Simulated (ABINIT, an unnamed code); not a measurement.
# A GW chain in ABINIT: BaSnF6 (R-3), part 3 of 3

Aim: the G0W0 gap of BaSnF6 (R-3) on PBEsol, step by step.

ABINIT 10.8.3; PBEsol and many-body steps on it, plane waves. Known limits of the many-body steps: not at the basis limit; exchange with frozen shells missing; no spin-orbit coupling; coarse k mesh.

So far. Step 4 (Empty states on the mesh, 2×2×2 mesh, 98 bands): On this mesh the gap is 5.296 eV. Step 5 (Screening, 2×2×2 mesh, 90 bands, screening to 98 eV): Local fields lower ε∞ by 8 %. On a Γ-centred mesh this coarse the value itself is usually too large, while a short band sum pulls it down.

## Step 6: Self-energy, 2×2×2 mesh, 90 bands, screening to 98 eV

The self-energy is evaluated for the states that the input lists, and the levels follow from it, in one-shot runs by the linearised quasiparticle equation.

This step: G0W0 on PBEsol, plane waves, norm-conserving pseudopotentials.

File run.abi:

```
acell 3*1.0 Angstrom
rprim 
  3.701286472037 2.136938740979 2.468737320700
  -3.701286472037 2.136938740979 2.468737320700
  0.000000000000 -4.273877481957 2.468737320700
ntypat 3
znucl 56 50 9
natom 8
typat 1 2 3 3 3 3 3 3
xred 
  0.000000000000 0.000000000000 0.000000000000
  0.500000000000 0.500000000000 0.500000000000
  0.270237980000 0.163880790000 0.569378450000
  0.569378450000 0.270237980000 0.163880790000
  0.836119210000 0.430621550000 0.729762020000
  0.430621550000 0.729762020000 0.836119210000
  0.729762020000 0.836119210000 0.430621550000
  0.163880790000 0.569378450000 0.270237980000
pp_dirpath "pseudos"
pseudos "Ba.upf, Sn.upf, F.upf"
ecut 36
ngkpt 2 2 2
nshiftk 1
shiftk 0 0 0
kptopt 1
chksymbreak 0
istwfk *1
occopt 1
irdwfk 1
optdriver 4
nband 90
gwcalctyp 0
ecutsigx 36
symsigma 1
nkptgw 2
kptgw 
  0.5000000000 0.0000000000 0.0000000000
  0.0000000000 0.0000000000 0.0000000000
bdgw 
  32 35
  31 36
ecuteps 3.6
irdscr 1
ppmodel 1
indata_prefix "in"
outdata_prefix "out"
tmpdata_prefix "tmp"
```

Launch:

```
OMP_NUM_THREADS=1 mpirun -n 4 abinit run.abi > log
```

Numbers of over 12 decimals in the logs are rounded to 6 here.

The log of the run:

```text
.Version 10.8.3 of ABINIT. v10.8.2 released Aug 2026.

 Symmetries : space group R-3 (#148); Bravais hR (rhombohedral)
[... echo of the input left out ...]
== DATASET  1 ==================================================================
-   mpi_nproc: 4, omp_nthreads: 1 (-1 if OMP is not activated)

--- !DatasetInfo
iteration_state: {dtset: 1, }
dimensions: {natom: 8, nkpt: 4, mband: 90, nsppol: 1, nspinor: 1, nspden: 1, mpw: 8173, }
cutoff_energies: {ecut:  36.0, pawecutdg:  -1.0, }
electrons: {nelect:   6.60000000E+01, charge:   0.00000000E+00, occopt:   1.00000000E+00, tsmear:   1.00000000E-02, }

 SIGMA: Calculation of the GW corrections

 Based on a program developped by R.W. Godby, V. Olevano, G. Onida, and L. Reining.
 Incorporated in ABINIT by V. Olevano, G.-M. Rignanese, and M. Torrent.
.Using double precision arithmetic ; gwpc =  8

[... cell and pseudopotentials left out ...]
--------------------------------------------------------------------------------

 ==== K-mesh for the wavefunctions ====
 Number of points in the irreducible wedge :     4
[... list of points left out ...]
 Together with  6 symmetry operations and time-reversal symmetry
 yields     8 points in the full Brillouin Zone.

 ==== Q-mesh for screening function ====
 Number of points in the irreducible wedge :     4
[... list of points left out ...]
 Together with  6 symmetry operations and time-reversal symmetry
 yields     8 points in the full Brillouin Zone.

 vcoul_init : cutoff-mode = AUXILIARY_FUNCTION
 q-points for optical limit:   1
     1)      0.000010    0.000020    0.000030
 setmesh: FFT mesh size selected  =    50x   50x   50
          total number of points  =       125000

 Number of electrons calculated from density =   66.0000; Expected =   66.0000
 average of density, n =  0.083479
 r_s =    1.4194
 omega_plasma =   27.8704 [eV]

 === KS Band Gaps ===
  >>>> For spin  1
   Minimum direct gap =   5.3077 [eV], located at k-point      :   0.0000  0.0000  0.0000
   Fundamental gap    =   5.2959 [eV], Top of valence bands at :   0.5000  0.0000  0.0000
                                       Bottom of conduction at :   0.0000  0.0000  0.0000
 SIGMA fundamental parameters:
 PLASMON POLE MODEL  1
 number of plane-waves for SigmaX                 8173
 number of plane-waves for SigmaC and W            243
 number of plane-waves for wavefunctions          8173
 number of bands                                    90
 number of independent spin polarizations            1
 number of spinorial components                      1
 number of k-points in IBZ                           4
 number of q-points in IBZ                           4
 number of symmetry operations                       6
 number of k-points in BZ                            8
 number of q-points in BZ                            8
 number of frequencies for dSigma/dE                 9
 frequency step for dSigma/dE [eV]                0.25
 number of omega for Sigma on real axis              0
 max omega for Sigma on real axis  [eV]           0.00
 zcut for avoiding poles [eV]                     0.10

 EPSILON^-1 parameters (SCR file):
 dimension of the eps^-1 matrix on file            243
 dimension of the eps^-1 matrix used               243
 number of plane-waves for wavefunctions          8173
 number of bands                                    90
 number of q-points in IBZ                           4
 number of frequencies                               2
 number of real frequencies                          1
 number of imag frequencies                          1

 matrix elements of self-energy operator (all in [eV])

 Perturbative Calculation

--- !SelfEnergy_ee
iteration_state: {dtset: 1, }
kpoint     : [   0.500,    0.000,    0.000, ]
spin       : 1
KS_gap     :    6.419
QP_gap     :   10.553
Delta_QP_KS:    4.134
data: !SigmaeeData |
     Band     E0 <VxcDFT>   SigX SigC(E0)      Z dSigC/dE  Sig(E)    E-E0       E
       32   0.187 -22.587 -30.231   5.591   0.800  -0.250 -24.230  -1.643  -1.456
       33   0.323 -22.681 -30.379   5.626   0.801  -0.249 -24.340  -1.659  -1.336
       34   6.742 -18.621 -13.830  -1.892   0.854  -0.171 -16.146   2.475   9.218
       35   9.169 -11.620  -6.766  -2.605   0.879  -0.138  -9.643   1.976  11.145

--- !SelfEnergy_ee
iteration_state: {dtset: 1, }
kpoint     : [   0.000,    0.000,    0.000, ]
spin       : 1
KS_gap     :    5.308
QP_gap     :    9.085
Delta_QP_KS:    3.777
data: !SigmaeeData |
     Band     E0 <VxcDFT>   SigX SigC(E0)      Z dSigC/dE  Sig(E)    E-E0       E
       31   0.242 -22.696 -30.261   5.552   0.801  -0.249 -24.308  -1.613  -1.371
       32   0.242 -22.696 -30.261   5.552   0.801  -0.249 -24.308  -1.613  -1.371
       33   0.312 -22.543 -30.322   5.658   0.800  -0.250 -24.240  -1.697  -1.385
       34   5.619 -15.649 -11.132  -2.117   0.867  -0.154 -13.569   2.080   7.700
       35  10.112 -12.037  -6.792  -2.656   0.875  -0.143  -9.773   2.264  12.377
       36  10.112 -12.037  -6.792  -2.656   0.875  -0.143  -9.773   2.264  12.377

== END DATASET(S) ==============================================================
================================================================================

 -outvars: echo values of variables after computation  --------
           etotal      0.0000000000E+00
            nband          90
             nkpt           4
          spgroup         148
 [... the other variables as echoed above ...]

 Calculation completed.
```

Numbers from this step:

| Property | Result |
| --- | --- |
| G0W0 gap on the points computed | 9.036 eV |
| starting gap on the mesh | 5.296 eV |
| k of the valence top | 0.5, 0, 0 |
| k of the conduction bottom | 0, 0, 0 |
| Z at the valence top | 0.801 |
| Z at the conduction bottom | 0.867 |
| least direct G0W0 gap on the computed points | 9.071 eV |

The gap on the mesh goes from 5.30 eV to 9.04 eV, a correction of +3.74 eV.

Limits: finite bands, cutoff and mesh; exchange with frozen shells missing; no spin-orbit coupling; coarse k mesh. v1 is the top filled band, c1 the lowest empty one. The levels before and after the correction (eV, zero at the valence-band top of each column):

|  | conduction bottom | valence top |
| --- | --- | --- |
| Kohn-Sham | 5.30 | 0.00 |
| G0W0 | 9.04 | 0.00 |

|  | level | energy (eV) |
| --- | --- | --- |
| Kohn-Sham | (0.5 0 0) v2 | -0.137 |
| Kohn-Sham | (0.5 0 0) v1 | 0.000 |
| Kohn-Sham | (0.5 0 0) c1 | 6.419 |
| Kohn-Sham | (0.5 0 0) c2 | 8.845 |
| Kohn-Sham | Γ v3-v2 | -0.082 |
| Kohn-Sham | Γ v1 | -0.012 |
| Kohn-Sham | Γ c1 | 5.296 |
| Kohn-Sham | Γ c2-c3 | 9.788 |
| G0W0 | (0.5 0 0) v2 | -0.120 |
| G0W0 | (0.5 0 0) v1 | 0.000 |
| G0W0 | (0.5 0 0) c1 | 10.554 |
| G0W0 | (0.5 0 0) c2 | 12.481 |
| G0W0 | Γ v3-v2 | -0.035 |
| G0W0 | Γ v1 | -0.049 |
| G0W0 | Γ c1 | 9.036 |
| G0W0 | Γ c2-c3 | 13.713 |

## Step 8: Results

| Property | Result |
| --- | --- |
| PBEsol gap | 5.30 eV, indirect (only 12 meV under the direct gap) |
| G0W0 gap on the mesh | 9.04 eV |
| GW settings | 2×2×2 mesh, 90 bands, screening to 98 eV, Godby-Needs plasmon pole |
| known limits | not at the basis limit; exchange with frozen shells missing; no spin-orbit coupling; coarse k mesh |

What this shows: G0W0 moves the gap on the mesh from 5.30 eV to 9.04 eV (+3.74 eV), with Z of 0.80 and 0.87 at the edges. Local fields lower the RPA ε∞ on this mesh from 2.61 to 2.41; a Γ-centred mesh this coarse tends to raise both, most where the direct gap is narrow, while a short band sum lowers them. Only 2 of the mesh's irreducible points were corrected, so a valley elsewhere could overtake. Bands and cutoff are finite, so the gap is not at the basis limit. The miss can reach some tenths of an eV and take either sign; the mesh is an error of its own. In the G0W0 run levels were corrected at 2 k points alone, so a gap called «on the mesh» is the least over those, and an edge elsewhere would be missed. The 2×2×2 mesh is coarse for this cell, which bears on the long-range parts of exchange and screening. The norm-conserving file of at least one element keeps a d shell over frozen s and p shells of the same row. Exchange with those shells is missing from the self-energy, an error of 0.3 to 0.9 eV in cases checked, whose sign depends on which edge lies on those atoms. The many-body steps are scalar-relativistic: spin-orbit coupling is not in them.

[Paths, hosts, dates, memory and timing lines, banners, echoed tables and standing remarks are left out of the program output.]

[Logs are printed without paths, hosts, clocks, repeated set-up lines and the standing remarks that a program may print on its own settings, such as how far it seeks lower states.]

[Runs of the session that timed out or met a known fault of the program may be left out.]

[Hosts, paths, dates, database ids (printed as entryN), source tags and the programs' standing remarks are cut or masked in the printed files.]

[G0W0 gaps are taken among the corrected bands and points alone; a level outside them can change the order at an edge.]

[Where the unnamed code stands beside ABINIT at settings called matched, ABINIT's density can come from a denser mesh and the files from another edition; pairs whose starting gaps differed by over 0.03 eV were left out, so agreement reads better than it is.]
